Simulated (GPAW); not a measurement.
# ZnSe (Stilleite): what the settings do to the optical spectrum

Settings are changed, step by step, from a base run on ZnSe (Stilleite).

Program: GPAW 26.7.0. Level of theory: DFT, PBE, plane-wave PAW (GPAW data sets), scalar-relativistic, RPA, optical limit. Results are calculated unless marked as measured.

## Step 1: Set-up

The structure is cubic, space group F-43m (No. 216). The conventional cell has a = 5.668 Å, b = 5.668 Å, c = 5.668 Å, α = 90.00°, β = 90.00°, γ = 90.00°. Nearest to Se lie 4 Zn at 2.45 Å. Nearest to Zn lie 4 Se at 2.45 Å. Farther neighbours and most contacts between anions are not listed.

## Step 2: Ground state

The self-consistent density comes first; it also tells whether there is a gap, which decides the occupations and the need for a Drude term.

This step: DFT, PBE, plane-wave PAW (GPAW data sets), scalar-relativistic, ground state (GPAW 26.7.0).

Contents of gs.py:

```python
from ase import Atoms
from ase.dft.bandgap import bandgap
from gpaw import GPAW, PW, FermiDirac

atoms = Atoms(['Se', 'Zn'],
              cell=[[0.000000000000, 2.833800000000, 2.833800000000],
                    [2.833800000000, 0.000000000000, 2.833800000000],
                    [2.833800000000, 2.833800000000, 0.000000000000]],
              scaled_positions=[[0.750000000000, 0.750000000000, 0.750000000000],
                                [0.000000000000, 0.000000000000, 0.000000000000]],
              pbc=[True, True, True])
atoms.calc = GPAW(mode=PW(500), xc='PBE', kpts={'size': (7, 7, 7), 'gamma': True},
                  occupations=FermiDirac(0.05), maxiter=150, txt='gs.txt')
print('energy (eV)', atoms.get_potential_energy())
print('Fermi level (eV)', atoms.calc.get_fermi_level())
print('valence electrons', atoms.calc.get_number_of_electrons())
print('gap (eV)', bandgap(atoms.calc, output=None)[0])
print('direct gap (eV)', bandgap(atoms.calc, direct=True, output=None)[0])
atoms.calc.write('gs.gpw')
```

Launch:

```sh
OMP_NUM_THREADS=1 python gs.py
```

Numbers of over 12 decimals in the logs are rounded to 6 here.

What it wrote:

```text
__  _  _
 | _ |_)|_||  |
 |__||  | ||/\| - 26.7.0

Versions:
  Python: 3.12.14
  ASE:    3.29.0
  Numpy:  2.5.5
  Scipy:  1.18.1
  Libxc:  7.0.0

Input parameters:
  mode=PW(ecut=500.0),
  kpts=MonkhorstPack(size=(7, 7, 7), gamma=True),
  maxiter=150,
  occupations=Occupations(name='fermi-dirac', width=0.05, fixmagmom=False),
  xc=XC(name='PBE')

Diagonalizing LCAO Hamiltonian
Converting LCAO to pw mode

[...]
|          1 |        -2.643 |     2.000 |
|          2 |        -2.643 |     2.000 |
[...]
|         11 |         9.684 |     0.000 |
|         12 |         9.684 |     0.000 |

Gap: 1.298 eV
Transition (v -> c):
  (s=0, k=0, n=8, [0.00, 0.00, 0.00]) -> (s=0, k=0, n=9, [0.00, 0.00, 0.00])
No difference between direct/indirect transitions

--- standard output ---
energy (eV) -6.094547
Fermi level (eV) 4.552242
valence electrons 18.0
gap (eV) 1.297981
direct gap (eV) 1.297981
[key lines of the parts left out:]
Converged in 9 steps
Free energy:      -6.094547
dipole moment: (-7.077853, -7.077853, -7.077853)  # |e|*Ang
```

Elapsed: 7.9 s, on 1 thread of Arm Neoverse V1, shared host; peak memory 0.14 GiB.

Numbers from this step:

* energy: -6.095 eV
* Fermi energy: 4.552 eV
* gap on the k-mesh: 1.298 eV
* direct gap on the mesh: 1.298 eV
* electrons: 18

There is a gap, 1.30 eV on this mesh (points off the mesh can give less), so no carriers' term is needed.

## Step 3: Bands for the response

At the fixed density, many empty bands are solved on the mesh of the response, since the spectrum sums over them.

This step: DFT, PBE, plane-wave PAW (GPAW data sets), scalar-relativistic, bands at fixed density (GPAW 26.7.0).

Contents of nscf.py:

```python
from ase.dft.bandgap import bandgap
from gpaw import GPAW, FermiDirac

calc = GPAW('gs.gpw').fixed_density(kpts={'size': (11, 11, 11), 'gamma': True}, nbands=39, convergence={'bands': 33},
                                    occupations=FermiDirac(0.001), txt='nscf.txt')
print('gap (eV)', bandgap(calc, output=None)[0])
print('direct gap (eV)', bandgap(calc, direct=True, output=None)[0])
print('top band over the Fermi level (eV)', min(calc.get_eigenvalues(kpt=k)[32] for k in range(len(calc.get_ibz_k_points()))) - calc.get_fermi_level())
calc.write('full.gpw', mode='all')
```

Launch:

```sh
OMP_NUM_THREADS=1 python nscf.py
```

What it wrote:

```text
Diagonalizing LCAO Hamiltonian
Converting LCAO to pw mode
convergence criteria:
- Maximum integral of absolute [eigenst]ate change: 4e-08 eV^2 / valence electron
maximum number of iterations: 150

SCF iterations
|iter     |      energy | eigst |  dens |
|iter:   1||             | +3.54 |       |
|iter:   2||             | +2.41 |       |
|iter:   3||             | +1.62 |       |
[...]
|iter:  30||             | -7.00 |       |
|iter:  31||             | -7.22 |       |
|iter:  32||             | -7.52c|       |
SCF steps: 32
  __  _  _
 | _ |_)|_||  |
 |__||  | ||/\| - 26.7.0

Versions:
  Python: 3.12.14
  ASE:    3.29.0
  Numpy:  2.5.5
  Scipy:  1.18.1
  Libxc:  7.0.0

Input parameters:
  mode=PW(ecut=500.0),
  convergence={'bands': 33},
  gpts=array([21, 21, 21]),
  kpts=MonkhorstPack(size=(11, 11, 11), gamma=True),
  maxiter=150,
  nbands=39,
  occupations=Occupations(name='fermi-dirac', width=0.001, fixmagmom=False),
  parallel={},
  xc=XC(name='PBE')

--- standard output ---
gap (eV) 1.297981
direct gap (eV) 1.297981
top band over the Fermi level (eV) 30.262477
```

Run time: 2.4 min. Hardware: 1 thread; peak memory 0.19 GiB.

## Step 4: Dielectric function, RPA

Transitions between filled and empty bands, summed over the zone, give the optical response, so mesh, band count and broadening shape it.

The induced potential is part of this response.

This step: DFT, PBE, plane-wave PAW (GPAW data sets), scalar-relativistic, RPA, optical limit (GPAW 26.7.0).

Contents of df.py:

```python
from gpaw.response.df import DielectricFunction

df = DielectricFunction('full.gpw', frequencies={'type': 'nonlinear', 'domega0': 0.03, 'omega2': 8},
                        ecut=60,
                        eta=0.15,
                        nbands=33,
                        txt='df.txt')
for direction in ['x']:
    df.get_dielectric_function(xc='RPA', direction=direction, filename=f'df_{direction}.csv')
```

Launch:

```sh
OMP_NUM_THREADS=1 python df.py
```

What it wrote:

```text
Using integrator: PointIntegrator
NonLinearFrequencyDescriptor(from 0.000 to 52.646 eV, 472 points)
Nonperiodic BCs:  [False False False]
Using integrator: PointIntegrator
NonLinearFrequencyDescriptor(from 0.000 to 52.646 eV, 472 points)
Nonperiodic BCs:  [False False False]

Calculating chi0 body with:
    Ground state adapter containing:
    Number of spins: 1
    Number of kpoints: 1331
    Number of irreducible kpoints: 56
    Number of completely occupied states: 9
    Number of partially occupied states: 9

    Linear response parametrization:
    q_c: [0.0, 0.0, 0.0]
[...]
Calculating chi0 optical extensions with:
    Ground state adapter containing:
    Number of spins: 1
    Number of kpoints: 1331
    Number of irreducible kpoints: 56
    Number of completely occupied states: 9
    Number of partially occupied states: 9

    Linear response parametrization:
    Number of frequency points: 472
    Planewave cutoff: 60.0
    Number of bands: 33
    Number of planewaves: 59
    Broadening (eta): 0.15
Integrating chi0 head and wings.

Symmetries of q_c:
    Direct symmetries (Uq -> q): 24
    Indirect symmetries (TUq -> q): 24
In total 48 allowed symmetries.

56 groups of equivalent kpoints. 95.792637% reduction.

Integral kind: spectral function wings
```

It took 9.3 s on 1 thread; peak memory 0.29 GiB.

Read-outs, printed or worked out from the files:

```
electronic dielectric constant ε∞, mean over x, y and z (by symmetry where fewer were run) : 6.885
centre of weight of the strongest loss peak in the window                                  : 16.48 eV
```

The Im ε, E ∥ x has structure finer than the step of the table below, so its rows give means over 1 eV, whole bins alone (the curve runs from 0 to 21.9 eV). Peaks (eV: height): 3.4: 6.72, 4.0: 7.67, 5.4: 10.8, 7.6: 6.27.

Sum at mesh points, not converged in k; values under the direct gap are tails of Lorentzian lines. Im ε, E ∥ x against photon energy; means over each step:

photon energy (eV), Im ε, E ∥ x and a bar:
```
        1        0.5 #
        2        1.4 ####
        3        3.5 ############
        4        5.8 ####################
        5        7.6 ###########################
        6        8.5 ##############################
        7        5.2 ##################
        8        4.7 ################
        9        2.9 #########
       10        2.1 #######
       11        1.6 #####
       12        1.4 ####
       13        1.0 ##
       14        0.7 #
       15        0.5 #
       16        0.5 #
       17        0.4 
       18        0.4 
       19        0.4 
       20        0.4 
       21        0.3
```

## Step 5: ALDA kernel

ALDA on top of RPA lets exchange and correlation respond too.

This step: DFT, PBE, plane-wave PAW (GPAW data sets), scalar-relativistic, linear-response TDDFT with the ALDA kernel, optical limit (GPAW 26.7.0).

df.py: that of step 4 with these lines changed.

```diff
@@ -8,2 +8,2 @@
 for direction in ['x']:
-    df.get_dielectric_function(xc='RPA', direction=direction, filename=f'df_{direction}.csv')
+    df.get_dielectric_function(xc='ALDA', direction=direction, filename=f'df_{direction}.csv')
```

Launch:

```sh
OMP_NUM_THREADS=1 python df.py
```

What it wrote:

```text
Using integrator: PointIntegrator
NonLinearFrequencyDescriptor(from 0.000 to 52.646 eV, 472 points)
Nonperiodic BCs:  [False False False]
Using integrator: PointIntegrator
NonLinearFrequencyDescriptor(from 0.000 to 52.646 eV, 472 points)
Nonperiodic BCs:  [False False False]

Calculating chi0 body with:
    Ground state adapter containing:
    Number of spins: 1
    Number of kpoints: 1331
    Number of irreducible kpoints: 56
    Number of completely occupied states: 9
    Number of partially occupied states: 9

    Linear response parametrization:
    q_c: [0.0, 0.0, 0.0]
[...]
Calculating chi0 optical extensions with:
    Ground state adapter containing:
    Number of spins: 1
    Number of kpoints: 1331
    Number of irreducible kpoints: 56
    Number of completely occupied states: 9
    Number of partially occupied states: 9

    Linear response parametrization:
    Number of frequency points: 472
    Planewave cutoff: 60.0
    Number of bands: 33
    Number of planewaves: 59
    Broadening (eta): 0.15
Integrating chi0 head and wings.

Symmetries of q_c:
    Direct symmetries (Uq -> q): 24
    Indirect symmetries (TUq -> q): 24
In total 48 allowed symmetries.

56 groups of equivalent kpoints. 95.792637% reduction.

Integral kind: spectral function wings
```

It took 11 s on 1 thread; peak memory 0.56 GiB.

This step gave:

- electronic dielectric constant ε∞, mean over x, y and z (by symmetry where fewer were run): 7.248
- centre of weight of the strongest loss peak in the window: 16.70 eV

The Im ε has structure finer than the step of the table below, so its rows give means over 0.5 eV, whole bins alone (the curve runs from 0 to 21.9 eV). Peaks (eV: height): base run 3.38: 6.72, 4.02: 7.67, 5.37: 10.8, 7.55: 6.27; ALDA kernel 3.38: 7.44, 4.02: 8.51, 5.37: 11.9, 7.55: 6.43.

The runs together. The Im ε by photon energy; means over each step:

```tsv
photon energy (eV)	base run	ALDA kernel
0.5	0.0829	0.0883
1.0	0.448	0.470
1.5	0.831	0.873
2.0	1.63	1.74
2.5	1.84	2.01
3.0	2.99	3.36
3.5	5.33	5.91
4.0	6.58	7.31
4.5	5.43	6.01
5.0	7.32	8.19
5.5	10.2	11.1
6.0	9.29	9.27
6.5	4.87	4.87
7.0	5.41	5.70
7.5	5.81	5.97
8.0	4.41	4.44
8.5	3.70	3.71
9.0	2.88	2.84
9.5	2.38	2.40
10.0	2.05	2.11
10.5	2.02	2.01
11.0	1.59	1.54
11.5	1.39	1.37
12.0	1.45	1.42
12.5	1.12	1.06
13.0	0.977	0.937
13.5	0.839	0.804
14.0	0.721	0.689
14.5	0.598	0.575
15.0	0.493	0.476
15.5	0.449	0.447
16.0	0.516	0.514
16.5	0.460	0.451
17.0	0.406	0.405
17.5	0.411	0.414
18.0	0.405	0.402
18.5	0.390	0.386
19.0	0.393	0.386
19.5	0.391	0.376
20.0	0.362	0.354
20.5	0.358	0.359
21.0	0.339	0.333
21.5	0.285	0.284
```

ε∞ goes from 6.89 to 7.25 and the centre of weight of the strongest loss peak goes from 16.5 to 16.7 eV, at about the same cost with the bands' step included (this step alone took 11 s, against 9.3 s).

## Step 6: Outcome

```
electronic dielectric constant ε∞, mean over x, y and z (by symmetry where fewer were run) (RPA) : 6.89
centre of weight of the strongest loss peak in the window, first axis                            : 16.5 eV
```

What this shows: ε∞ moves in “ALDA kernel” (+5 %). On the mesh the gap is 1.30 eV and the least direct gap 1.30 eV. In the base spectrum excitons and phonon-assisted transitions are missing; PBE gaps are as a rule too small, which pulls the onset down and ε∞ up. In this version of GPAW the matrix elements of the optical limit are incomplete, which can lower ε − 1 by up to a tenth where first-row anions or d states rule, and shift it by more in d metals. In the base run the sum runs over mesh points 0.17 Å⁻¹ apart with no interpolation, so peaks are partly noise of the mesh; over so small a direct gap single mesh points weigh heavily, so ε∞, n and their changes from run to run can be far off.

[Machine, clock and banner lines and Python warnings are left out of the logs.]

[Logs are printed without paths, hosts, clocks, repeated set-up lines and the standing remarks that a program may print on its own settings, such as how far it seeks lower states.]

[Hosts, paths, dates, database ids (printed as entryN), source tags and the programs' standing remarks are cut or masked in the printed files.]
